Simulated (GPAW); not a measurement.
An input for GPAW 26.7.0 (Ga2O3 (C2/m)):

```python
import json
import numpy as np
from gpaw.mpi import world
from gpaw.response.g0w0 import G0W0

gw = G0W0('full.gpw',
    filename='gw',
    kpts=[0, 46],
    bands=(22, 26),
    ecut=60,
    nbands=110,
    integrate_gamma='WS',
    ppa=True)
gw.calculate()
res = {mode: {k: v for k, v in r.items() if k != 'sigma_eskwn'}
       for mode, r in gw.all_results.items()}

if world.rank == 0:
    with open('result.json', 'w') as f:
        json.dump(res, f, default=lambda x: x.tolist())
```

```sh
mpirun -n 12 gpaw python run.py
```

The stored states that it reads are on a 6×6×4 mesh. Symmetry: C2/m, No. 12, monoclinic system. The conventional cell has a = 12.214 Å, b = 3.037 Å, c = 5.798 Å, α = 90.00°, β = 103.83°, γ = 90.00°. Nearest to Ga lie 4 O at 1.83 to 1.86 Å. Nearest to Ga lie 6 O at 1.94 to 2.07 Å. O has 3 Ga at 1.83 to 1.94 Å nearest. O has 4 Ga at 1.86 to 2.07 Å nearest. Nearest to O lie 3 Ga at 1.83 to 1.94 Å. Farther neighbours and most contacts between anions are not listed.

How long will it take on 12 MPI ranks of Intel Xeon 6975P-C (Granite Rapids), shared host, and how much memory?

It took 10 min; on shared hardware allow 5.1 min to 20 min. Peak host memory was 6.7 GiB.

The screening grows as filled bands × empty bands × pairs of k points, times the square of the screening basis for the matrix.

[Paths, hosts, dates, memory and timing lines, banners, echoed tables and standing remarks are left out of the program output.]

[Logs are printed without paths, hosts, clocks, repeated set-up lines and the standing remarks that a program may print on its own settings, such as how far it seeks lower states.]

[Runs of the session that timed out or met a known fault of the program may be left out.]

[Hosts, paths, dates, database ids (printed as entryN), source tags and the programs' standing remarks are cut or masked in the printed files.]
